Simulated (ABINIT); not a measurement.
An input for ABINIT 10.8.3 (SnS2 (Berndtite-2T)):

```
acell 3*1.0 Angstrom
rprim 
  3.639000000016 -0.000000000004 0.000000000000
  -1.819500000005 3.151466444388 0.000000000000
  0.000000000000 0.000000000000 5.868000000000
ntypat 2
znucl 50 16
natom 3
typat 1 2 2
xred 
  0.000000000000 0.000000000000 0.000000000000
  0.333333333333 0.666666666667 0.250000000000
  0.666666666667 0.333333333333 0.750000000000
pp_dirpath "pseudos"
pseudos "Sn.upf, S.upf"
ecut 38
ngkpt 3 3 2
nshiftk 1
shiftk 0 0 0
kptopt 1
chksymbreak 0
istwfk *1
occopt 1
irdwfk 1
optdriver 3
nband 220
ecuteps 6.6
inclvkb 2
awtr 1
symchi 1
irdqps 1
gwcalctyp 10
nqptdm 5
qptdm 
  0.3333333333 0.0000000000 0.0000000000
  0.3333333333 0.3333333333 0.0000000000
  0.0000000000 0.0000000000 0.5000000000
  0.3333333333 0.0000000000 0.5000000000
  0.3333333333 0.3333333333 0.5000000000
indata_prefix "in"
outdata_prefix "out"
tmpdata_prefix "tmp"
```

The database entry behind the starting cell differs from later determinations by our own check (c about 0.5 % short), so it need not match the best structure at ambient conditions.

```sh
OMP_NUM_THREADS=1 mpirun -n 4 abinit run.abi > log; mrgscr < mrgscr.stdin
```

Question: How long will it take on 4 MPI ranks of Arm Neoverse V1, shared host, and how much memory?

It took 38 s; on shared hardware allow 19 s to 75 s. Peak host memory was 1.1 GiB.

[Paths, hosts, dates, memory and timing lines, banners, echoed tables and standing remarks are left out of the program output.]

[Logs are printed without paths, hosts, clocks, repeated set-up lines and the standing remarks that a program may print on its own settings, such as how far it seeks lower states.]

[Runs of the session that timed out or met a known fault of the program may be left out.]

[Hosts, paths, dates, database ids (printed as entryN), source tags and the programs' standing remarks are cut or masked in the printed files.]

[G0W0 gaps are taken among the corrected bands and points alone; a level outside them can change the order at an edge.]

[Where the unnamed code stands beside ABINIT at settings called matched, ABINIT's density can come from a denser mesh and the files from another edition; pairs whose starting gaps differed by over 0.03 eV were left out, so agreement reads better than it is.]
